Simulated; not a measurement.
# GaN (F-43m): Ga_N, q = −2

How does the lattice of GaN (F-43m) respond to Ga_N at charge −2, and which states lie at the filling edge? The model is a cell of 54 host atoms with 1 N taken out and 1 Ga put in.

Calculated with an electronic-structure code; plane-wave PAW DFT, r2SCAN; relaxation and single points of a defect supercell at fixed charge in a uniform background.

## (1) Starting point

The cell holds 54 atoms: 28 Ga and 26 N. Its edges and angles: a = 9.542 Å, b = 9.542 Å, c = 9.542 Å, α = 60.0°, β = 60.0°, γ = 60.0°. It derives from GaN (space group F-43m). Nearest the centre at fractional (0.417, 0.417, 0.417): Ga28 at 0.00 Å, Ga29 at 1.95 Å, Ga45 at 1.95 Å, Ga33 at 1.95 Å, Ga27 at 1.95 Å, N46 at 3.18 Å, N34 at 3.18 Å, N16 at 3.18 Å. The cell carries charge −2.

As a file:

```xyz
54
Lattice="0.0000 6.7473 6.7473 6.7473 0.0000 6.7473 6.7473 6.7473 0.0000" Properties=species:S:1:pos:R:3 pbc="T T T"
Ga    0.0000    0.0000    0.0000
N     1.1245    1.1245    1.1245
Ga    2.2491    2.2491    0.0000
N     3.3736    3.3736    1.1245
Ga    4.4982    4.4982    0.0000
N     5.6227    5.6227    1.1245
Ga    2.2491    0.0000    2.2491
N     3.3736    1.1245    3.3736
Ga    4.4982    2.2491    2.2491
N     5.6227    3.3736    3.3736
Ga    6.7473    4.4982    2.2491
N     7.8718    5.6227    3.3736
Ga    4.4982    0.0000    4.4982
N     5.6227    1.1245    5.6227
Ga    6.7473    2.2491    4.4982
N     7.8718    3.3736    5.6227
Ga    8.9964    4.4982    4.4982
N    10.1209    5.6227    5.6227
Ga    0.0000    2.2491    2.2491
N     1.1245    3.3736    3.3736
Ga    2.2491    4.4982    2.2491
N     3.3736    5.6227    3.3736
Ga    4.4982    6.7473    2.2491
N     5.6227    7.8718    3.3736
Ga    2.2491    2.2491    4.4982
N     3.3736    3.3736    5.6227
Ga    4.4982    4.4982    4.4982
Ga    5.6227    5.6227    5.6227
Ga    6.7473    6.7473    4.4982
N     7.8718    7.8718    5.6227
Ga    4.4982    2.2491    6.7473
N     5.6227    3.3736    7.8718
Ga    6.7473    4.4982    6.7473
N     7.8718    5.6227    7.8718
Ga    8.9964    6.7473    6.7473
N    10.1209    7.8718    7.8718
Ga    0.0000    4.4982    4.4982
N     1.1245    5.6227    5.6227
Ga    2.2491    6.7473    4.4982
N     3.3736    7.8718    5.6227
Ga    4.4982    8.9964    4.4982
N     5.6227   10.1209    5.6227
Ga    2.2491    4.4982    6.7473
N     3.3736    5.6227    7.8718
Ga    4.4982    6.7473    6.7473
N     5.6227    7.8718    7.8718
Ga    6.7473    8.9964    6.7473
N     7.8718   10.1209    7.8718
Ga    4.4982    4.4982    8.9964
N     5.6227    5.6227   10.1209
Ga    6.7473    6.7473    8.9964
N     7.8718    7.8718   10.1209
Ga    8.9964    8.9964    8.9964
N    10.1209   10.1209   10.1209
```

Known beforehand: the electronic dielectric constant, 6.00, and the static one, 10.56, computed on the host (DFPT, PBEsol, on the r2SCAN cell), and a cell off the functional's own equilibrium shifts the ionic part.

The cell's shortest repeat is 9.5 Å.

## (2) Geometry, r2SCAN

Random displacements of about 0.05 Å break the site symmetry at the start, so that the relaxation can reach a distorted minimum if there is one. Forces are taken on a 2×2×2 shifted mesh. The cell holds 2 electrons more than the neutral one, with a uniform background that keeps it neutral on the whole.

File qm2.relax/input.yaml:

```yaml
crystal:
  lattice:
    - [0.0, 2.24909694, 2.24909694]
    - [2.24909694, 0.0, 2.24909694]
    - [2.24909694, 2.24909694, 0.0]
  atoms:
    - { symbol: Ga, position: [0.0, 0.0, 0.0] }
    - { symbol: "N", position: [0.25, 0.25, 0.25] }
  supercell: [3, 3, 3]
  defects: [{ substitution: { at: 27, symbol: Ga } }]
total_charge: -2
basis:
  ecutwfc: 500
  xc_grid: 2
hamiltonian:
  xc: r2scan
  pseudopotentials: { kind: paw, paw: { folder: soft_1 } }
kpoints:
  mp_grid: { grid: [2, 2, 2], shift: [0.5, 0.5, 0.5] }
scf:
  occupations: { method: fixed }
  max_iter: 60
output:
  forces: true
  charged_corrections: { epsilon: 6.0, static_epsilon: 10.56 }
relax:
  f_tol: 0.02
  max_steps: 80
  random_displacement: { amplitude: 0.05, seed: 7263 }
checkpoint:
  write: "../qm2.relax.run"
  compress: false
  write_wavefunctions: true
  write_every: 100000
```

The run is started by

```sh
> dft run input.yaml --threads 4 --pin off --max-ram 15073MiB --backend cpu --events-out ev --progress --plain --runs-dir out
```

Numbers of over 12 decimals in the logs are rounded to 6 here.

Log:

```text
[... repeated set-up lines and file paths are left out, and long positions are rounded to six places ...]
Engine: dft, aarch64-unknown-linux-gnu
Pseudopotentials: kind: paw
Pseudopotential: Ga, paw, valence charge 13, recommended cutoff 500 eV (meta_gga), soft_1/Ga.paw
Pseudopotential: N, paw, valence charge 5, recommended cutoff 500 eV (meta_gga), soft_1/N.paw
Functional definition: r2SCAN
  parameter k0 = 0.174
  parameter k1 = 0.065
  parameter a1 = 4.9479
  exchange = r2scan_x(k0 = k0, k1 = k1, a1 = a1)
  correlation = r2scan_c
Crystal: 54 atoms, lattice volume = 614.353 Å³
Basis set: ecut = 500 eV, 15593 PW (Γ), exchange–correlation on 144×144×144 points (8 copies of the dense FFT grid, shifted against one another)
Bands: 302, of which v1, the nominal top of the filled ones, is band 248 counted from 1 (247 counted from 0)
Symmetry: 1 space group operations
k-points: 4 of 8 (time reversal used)
Non-local potential: Ga, projectors of the file, l = 0: 2, l = 1: 2, l = 2: 3, l = 3: 1
Non-local potential: N, projectors of the file, l = 0: 2, l = 1: 2, l = 2: 1
PAW form: soft (Blöchl's): semilocal exchange-correlation on the pseudo side does not see the compensation charge
PAW frozen core: Ga, regenerated for the run's functional (the file was generated under x = pbe(κ = 0.804, μ = 0.219515), c = pbe(β = 0.066725))
PAW frozen core: N, regenerated for the run's functional (the file was generated under x = pbe(κ = 0.804, μ = 0.219515), c = pbe(β = 0.066725))
PAW one-centre angular grid: Ga, 590 points (default); XC on 160 Gauss nodes
PAW one-centre angular grid: N, 302 points (default); XC on 160 Gauss nodes
Initial density: superposition of atomic densities (chi_scale 0.1, normalization cell, long waves kept (reshape's long-wave potential 0.41 eV rms))
Initial wavefunctions: pseudopotential atomic-orbital guess
Functional: x = r2scan, c = r2scan; τ floored in thin density (d = 2e-4 eV/Å³)
SCF iter   1: F=—  HF=-116145.583536 eV  |F-HF|=—  |Δ(HF+E_count)|=         —  Δρ=1.01e-1  dr2=7.46e1  dr2_τ=7.26e0  ethr=3.10e-3  ⟨swp⟩=4.0  Hψ=3247  notcnv=0  defer=201
preconditioner: auto → Resta (q_TF=auto, 2.633 Å⁻¹)  ε∞=4.6  [insulator: Δε(μ)=3.087 eV  Ē_g=17.649 eV  n_scr=168 (ndim 8)  ℏωp=33.4 eV  f_vac=0.000  ε∞_Penn≈4.6]
SCF iter   2: F=—  HF=-116132.181453 eV  |F-HF|=—  |Δ(HF+E_count)|=    1.34e1  Δρ=4.88e-2  dr2=1.51e1  dr2_τ=8.13e-1  ethr=3.10e-3  ⟨swp⟩=3.0  Hψ=2345  notcnv=0  defer=205
SCF iter   3: F=—  HF=-116131.925563 eV  |F-HF|=—  |Δ(HF+E_count)|=   2.56e-1  Δρ=1.54e-2  dr2=1.82e0  dr2_τ=1.50e-1  ethr=3.04e-3  ⟨swp⟩=2.0  Hψ=2235  notcnv=0  defer=197
SCF iter   4: F=—  HF=-116131.805583 eV  |F-HF|=—  |Δ(HF+E_count)|=   1.20e-1  Δρ=5.12e-3  dr2=1.55e-1  dr2_τ=2.66e-3  ethr=3.67e-4  ⟨swp⟩=2.0  Hψ=1861  notcnv=0  defer=205
SCF iter   5: F=—  HF=-116131.780690 eV  |F-HF|=—  |Δ(HF+E_count)|=   2.49e-2  Δρ=2.56e-3  dr2=2.86e-2  dr2_τ=1.03e-3  ethr=3.12e-5  ⟨swp⟩=2.0  Hψ=1912  notcnv=0  defer=207
SCF iter   6: F=—  HF=-116131.786228 eV  |F-HF|=—  |Δ(HF+E_count)|=   5.54e-3  Δρ=1.10e-3  dr2=6.11e-3  dr2_τ=1.11e-4  ethr=5.76e-6  ⟨swp⟩=2.0  Hψ=1871  notcnv=0  defer=208
SCF iter   7: F=—  HF=-116131.786176 eV  |F-HF|=—  |Δ(HF+E_count)|=   5.25e-5  Δρ=3.39e-4  dr2=8.06e-4  dr2_τ=1.33e-5  ethr=1.23e-6  ⟨swp⟩=2.0  Hψ=2196  notcnv=0  defer=208
SCF iter   8: F=—  HF=-116131.786141 eV  |F-HF|=—  |Δ(HF+E_count)|=   3.48e-5  Δρ=1.27e-4  dr2=6.27e-5  dr2_τ=1.39e-6  ethr=1.62e-7  ⟨swp⟩=2.0  Hψ=1903  notcnv=0  defer=208
SCF iter   9: F=-116131.786153 eV  HF=-116131.786160 eV  |F-HF|=6.59e-6  |Δ(HF+E_count)|=   1.87e-5  Δρ=3.56e-5  dr2=9.85e-6  dr2_τ=8.79e-7  ethr=2.02e-9  ⟨swp⟩=4.0  Hψ=4083  notcnv=0
SCF 1 converged in 9 iterations: F = -116131.786153 eV  dr2 = 9.85e-6
  greatest PAW one-centre occupation: 0.995 electrons in one spin orbital (limit 2), on the Ga atom at site 26 (counted from 0), in its partial waves of l = 2
relax step   1: F+E_penalty+E_count = -116131.78615317 eV  Δ(F+E_penalty+E_count) = +0.000e0 eV  max|allowed force component| = 5.551e0 eV/Å  Δτ_max = 0.0000 Å  (9 SCF iters, dr2 threshold 1.00e-5 eV, accepted)
[... the SCF cycles and remarks between the steps are left out from here to the last step ...]
relax step   2: F+E_penalty+E_count = -116135.76137938 eV  Δ(F+E_penalty+E_count) = -3.975e0 eV  max|allowed force component| = 1.123e0 eV/Å  Δτ_max = 0.1963 Å  (7 SCF iters, dr2 threshold 1.00e-4 eV, accepted)
relax step   3: F+E_penalty+E_count = -116136.27375485 eV  Δ(F+E_penalty+E_count) = -5.124e-1 eV  max|allowed force component| = 1.143e-1 eV/Å  Δτ_max = 0.0509 Å  (6 SCF iters, dr2 threshold 7.89e-5 eV, accepted)
relax step   4: F+E_penalty+E_count = -116136.27876964 eV  Δ(F+E_penalty+E_count) = -5.015e-3 eV  max|allowed force component| = 2.882e-2 eV/Å  Δτ_max = 0.0157 Å  (6 SCF iters, dr2 threshold 8.17e-7 eV, accepted)
relax step   5: F+E_penalty+E_count = -116136.27812077 eV  Δ(F+E_penalty+E_count) = +6.489e-4 eV  max|allowed force component| = 4.731e-2 eV/Å  Δτ_max = 0.0127 Å  (7 SCF iters, rejected (line search))
SCF iter   1: F=—  HF=-116136.276859 eV  |F-HF|=—  |Δ(HF+E_count)|=         —  Δρ=6.93e-4  dr2=1.12e-3  dr2_τ=4.32e-3  ethr=2.23e-6  ⟨swp⟩=5.0  Hψ=2773  notcnv=0  defer=208
SCF iter   2: F=—  HF=-116136.278961 eV  |F-HF|=—  |Δ(HF+E_count)|=   2.10e-3  Δρ=3.84e-4  dr2=3.49e-4  dr2_τ=5.23e-6  ethr=2.25e-7  ⟨swp⟩=2.0  Hψ=2324  notcnv=0  defer=208
SCF iter   3: F=—  HF=-116136.278993 eV  |F-HF|=—  |Δ(HF+E_count)|=   3.22e-5  Δρ=6.85e-5  dr2=3.04e-5  dr2_τ=3.71e-6  ethr=7.04e-8  ⟨swp⟩=2.0  Hψ=1938  notcnv=0  defer=193
SCF iter   4: F=—  HF=-116136.278978 eV  |F-HF|=—  |Δ(HF+E_count)|=   1.50e-5  Δρ=3.14e-5  dr2=4.67e-6  dr2_τ=9.73e-7  ethr=6.12e-9  ⟨swp⟩=2.0  Hψ=2007  notcnv=0  defer=193
SCF iter   5: F=—  HF=-116136.278978 eV  |F-HF|=—  |Δ(HF+E_count)|=   3.56e-7  Δρ=9.64e-6  dr2=5.27e-7  dr2_τ=1.87e-8  ethr=9.42e-10  ⟨swp⟩=2.0  Hψ=2006  notcnv=0  defer=193
SCF iter   6: F=—  HF=-116136.278978 eV  |F-HF|=—  |Δ(HF+E_count)|=   2.10e-7  Δρ=4.35e-6  dr2=9.11e-8  dr2_τ=5.73e-9  ethr=2.02e-11  ⟨swp⟩=4.0  Hψ=4161  notcnv=0
SCF iter   7: F=-116136.278978 eV  HF=-116136.278978 eV  |F-HF|=3.11e-9  |Δ(HF+E_count)|=   4.82e-8  Δρ=1.23e-6  dr2=7.76e-9  dr2_τ=4.18e-10  ethr=1.84e-11  ⟨swp⟩=4.0  Hψ=3801  notcnv=0
SCF 6 converged in 7 iterations: F = -116136.278978 eV  dr2 = 7.76e-9
relax step   6: F+E_penalty+E_count = -116136.27897781 eV  Δ(F+E_penalty+E_count) = -2.082e-4 eV  max|allowed force component| = 1.888e-2 eV/Å  Δτ_max = 0.0043 Å  (7 SCF iters, accepted)
NSCF: frozen V_eff on 4 k-points
the band table was solved once a step of the walk had ended and its energy, with any forces and stress, was formed, with the checks that follow a solve (4629 applications of the Hamiltonian). They found nothing against the state; [...]
iter 1 solved again at ethr=1.56e-12 eV; its pass at ethr=3.10e-3 eV (dr2=7.76e-9 eV) is discarded
SCF iter   1: F=—  HF=-116136.278978 eV  |F-HF|=—  |Δ(HF+E_count)|=         —  Δρ=1.23e-6  dr2=7.76e-9  dr2_τ=4.18e-10  ethr=1.56e-12  ⟨swp⟩=2.0  Hψ=4328  notcnv=0
SCF iter   2: F=-116136.278978 eV  HF=-116136.278978 eV  |F-HF|=1.50e-9  |Δ(HF+E_count)|=   2.94e-9  Δρ=7.87e-7  dr2=3.40e-9  dr2_τ=7.69e-11  ethr=1.56e-12  ⟨swp⟩=3.0  Hψ=2916  notcnv=0
SCF 7 converged in 2 iterations: F = -116136.278978 eV  dr2 = 3.40e-9
NSCF: frozen V_eff on 4 k-points
the band table was solved once a step of the walk had ended and its energy, with any forces and stress, was formed, with the checks that follow a solve (3558 applications of the Hamiltonian). They found nothing against the state; [...]
SCF converged after 2 iterations
Free energy (F): -116136.278978 eV
Harris-Foulkes:  -116136.278978 eV  (|F-HF|=1.50e-9)
Internal energy: -116136.278978 eV  (E = F + TS)
E sigma→0 (E₀):  -116136.278978 eV
Fermi energy:    12.026481 eV
--- Per-component energies (eV) ---
  E_band       = -314.801932
  E_kinetic    = 6537.772331
  E_local      = -39077.052566  (includes V_loc(G=0)·N_el)
  E_nonlocal   = -1565.025913
  E_hartree    = 24980.404066
  E_xc         = -3163.184213
  E_vxc        = -3807.318778  (∫ρ·V_xc dr)
  E_paw        = -59675.716240  (= ΣΔE_a)
  E_vpaw       = -12571.751927  (= ΣTr[D̂ρ^β])
  E_aug_tail   = 0.000655  (compensation charges beyond the density's cutoff)
  E_vtau       = 207.766307  (kinetic-family band-sum trace: ∫τ·v_τ [+ j·A + Jᵃ·Aᵃ] dr)
  E_ewald      = -44154.422583
  E_core_change = -19.054514  (= ΣΔE_core)
  E_smearing   = -0.000000  (= −TS)
  E_closure    = 0.000000  (closes the sum)
  E_deformation_potential = -36.800032  (in the stress; not in F)
  Σ components = -116136.278978   (vs F -116136.278978, Δ=0.00e0)
--- Forces (eV/Å), atoms counted from 1 ---
  atom   1  Ga    -0.00160112    -0.00137799    -0.00889921
  atom   2  N      0.00175772    -0.00443966     0.00160264
  [... 9 atoms left out ...]
  atom  12  N     -0.01345357     0.00606192     0.00697519
  [... 3 atoms left out ...]
  atom  16  N     -0.01243090     0.00960001    -0.00086953
  [... 10 atoms left out ...]
  atom  27  Ga    -0.00667877    -0.00286736    -0.00311254
  atom  28  Ga     0.00925683     0.00052004     0.00004979
  atom  29  Ga     0.00949505     0.00941004    -0.00863701
  atom  30  N     -0.00885823    -0.01095476     0.00172575
  [... 2 atoms left out ...]
  atom  33  Ga     0.01891202    -0.01685798     0.01278775
  atom  34  N     -0.01242448     0.01103204    -0.00642810
  [... 10 atoms left out ...]
  atom  45  Ga    -0.01300384     0.00792759     0.00695541
  atom  46  N      0.00409909    -0.00606183    -0.00292721
  [... 8 atoms left out ...]
  max |Σ_I F_I| component: 2.69e-3 eV/Å
--- Charged-cell corrections in eV (Makov–Payne, q = -2.000 e, ε = 10.560) ---
  F (periodic)     = -116136.278978  (uncorrected; the corrections below are reported, never added to it)
  E_corr1          = +0.926584  (monopole, q²α_M/2εL)
  F Makov-Payne    = -116135.352394  (F + E_corr1; no measured alignment; for a localised charge, not one spread in a band: unchecked)
  no potential alignment in this run, which stands beside a crystal: run the host's input off dft write-host-input, and read the two finished runs by dft place-levels (neither reads a slab, a wire or a sheet, whose cell leaves a vacuum)
--- Band table (eV) ---
  k-point 0: bands = ["-7.1943", "-6.7183", "-6.5339", "-6.5330", [... 294 left out ...] "19.3415", "19.4548", "19.7992", "20.2386"]
  k-point 1: bands = ["-7.0225", "-6.8418", "-6.6954", "-6.6008", [... 294 left out ...] "19.0698", "19.2660", "19.4119", "19.6180"]
  [... further k-points left out ...]
--- Relaxed structure (6 steps of the walk, 5 accepted, 0 SCFs on fresh bases) ---
  F+E_penalty+E_count = -116136.27897781 eV   max|allowed force component| = 1.888e-2 eV/Å
  atoms:
    - { symbol: Ga, position: [0.000402, -0.000703, 0.000654] }
    - { symbol: N, position: [0.083775, 0.082648, 0.084094] }
    [... 9 atoms left out ...]
    - { symbol: N, position: [0.073367, 0.416212, 0.759845] }
    [... 3 atoms left out ...]
    - { symbol: N, position: [0.073450, 0.758382, 0.417594] }
    [... 10 atoms left out ...]
    - { symbol: Ga, position: [0.325741, 0.324669, 0.326075] }
    - { symbol: Ga, position: [0.417217, 0.415899, 0.417615] }
    - { symbol: Ga, position: [0.325270, 0.324152, 0.691535] }
    - { symbol: N, position: [0.417266, 0.416094, 0.759757] }
    [... 2 atoms left out ...]
    - { symbol: Ga, position: [0.325385, 0.689820, 0.325651] }
    - { symbol: N, position: [0.417190, 0.758299, 0.417526] }
    [... 10 atoms left out ...]
    - { symbol: Ga, position: [0.691110, 0.324197, 0.325637] }
    - { symbol: N, position: [0.759368, 0.416107, 0.417554] }
    [... 8 atoms left out ...]
```

Elapsed: 6.4 min, on 4 threads of Arm Neoverse V1, shared host; peak memory 5.3 GiB.

The steps of the relaxation:

| step | energy less that of the first step (eV) | largest force component (eV/Å) |
| --- | --- | --- |
| 1 | 0.0000 | 5.5512 |
| 2 | -3.9752 | 1.1233 |
| 3 | -4.4876 | 0.1143 |
| 4 | -4.4926 | 0.0288 |
| 5 | -4.4920 | 0.0473 |
| 6 | -4.4928 | 0.0189 |

Relaxation step 5 was tried and not accepted.

The atoms that moved most (Å, from the sites as typed, ahead of the random displacement, the mean shift of all atoms taken out):

| atom | dx | dy | dz | length |
| --- | --- | --- | --- | --- |
| Ga29 | 0.108 | 0.108 | -0.112 | 0.189 |
| Ga45 | -0.111 | 0.108 | 0.108 | 0.189 |
| Ga33 | 0.107 | -0.111 | 0.107 | 0.187 |
| Ga27 | -0.105 | -0.106 | -0.105 | 0.183 |
| N12 | 0.066 | -0.006 | -0.066 | 0.093 |
| N24 | -0.007 | 0.065 | -0.066 | 0.093 |
| N16 | 0.065 | -0.066 | -0.006 | 0.093 |
| N40 | -0.065 | 0.065 | -0.006 | 0.092 |

The largest force component ends at 0.0189 eV/Å, within the tolerance of 0.02 eV/Å. The energy fell by 4.49 eV, counted from the randomly displaced start.

Neighbours of Ga28 at the end:

| atom | distance (Å) |
| --- | --- |
| Ga45 | 2.134 |
| Ga33 | 2.134 |
| Ga29 | 2.134 |
| Ga27 | 2.137 |
| N46 | 3.266 |
| N30 | 3.266 |
| N34 | 3.267 |
| N40 | 3.272 |
| N24 | 3.272 |
| N22 | 3.273 |
| N44 | 3.273 |
| N12 | 3.273 |
| N26 | 3.274 |
| N10 | 3.274 |
| N32 | 3.274 |
| N16 | 3.274 |

(Continued in part 2 of 2.)

[Logs are printed without paths, hosts, clocks, repeated set-up lines and the standing remarks that a program may print on its own settings, such as how far it seeks lower states.]

[Hosts, paths, dates, database ids (printed as entryN), source tags and the programs' standing remarks are cut or masked in the printed files.]

[A defect's name tells the site on which it was built; relaxed atoms can leave that site.]

[For some hosts the program warned that the k-mesh of the response run may be too coarse for force constants and the static dielectric constant; such warnings are not shown here.]
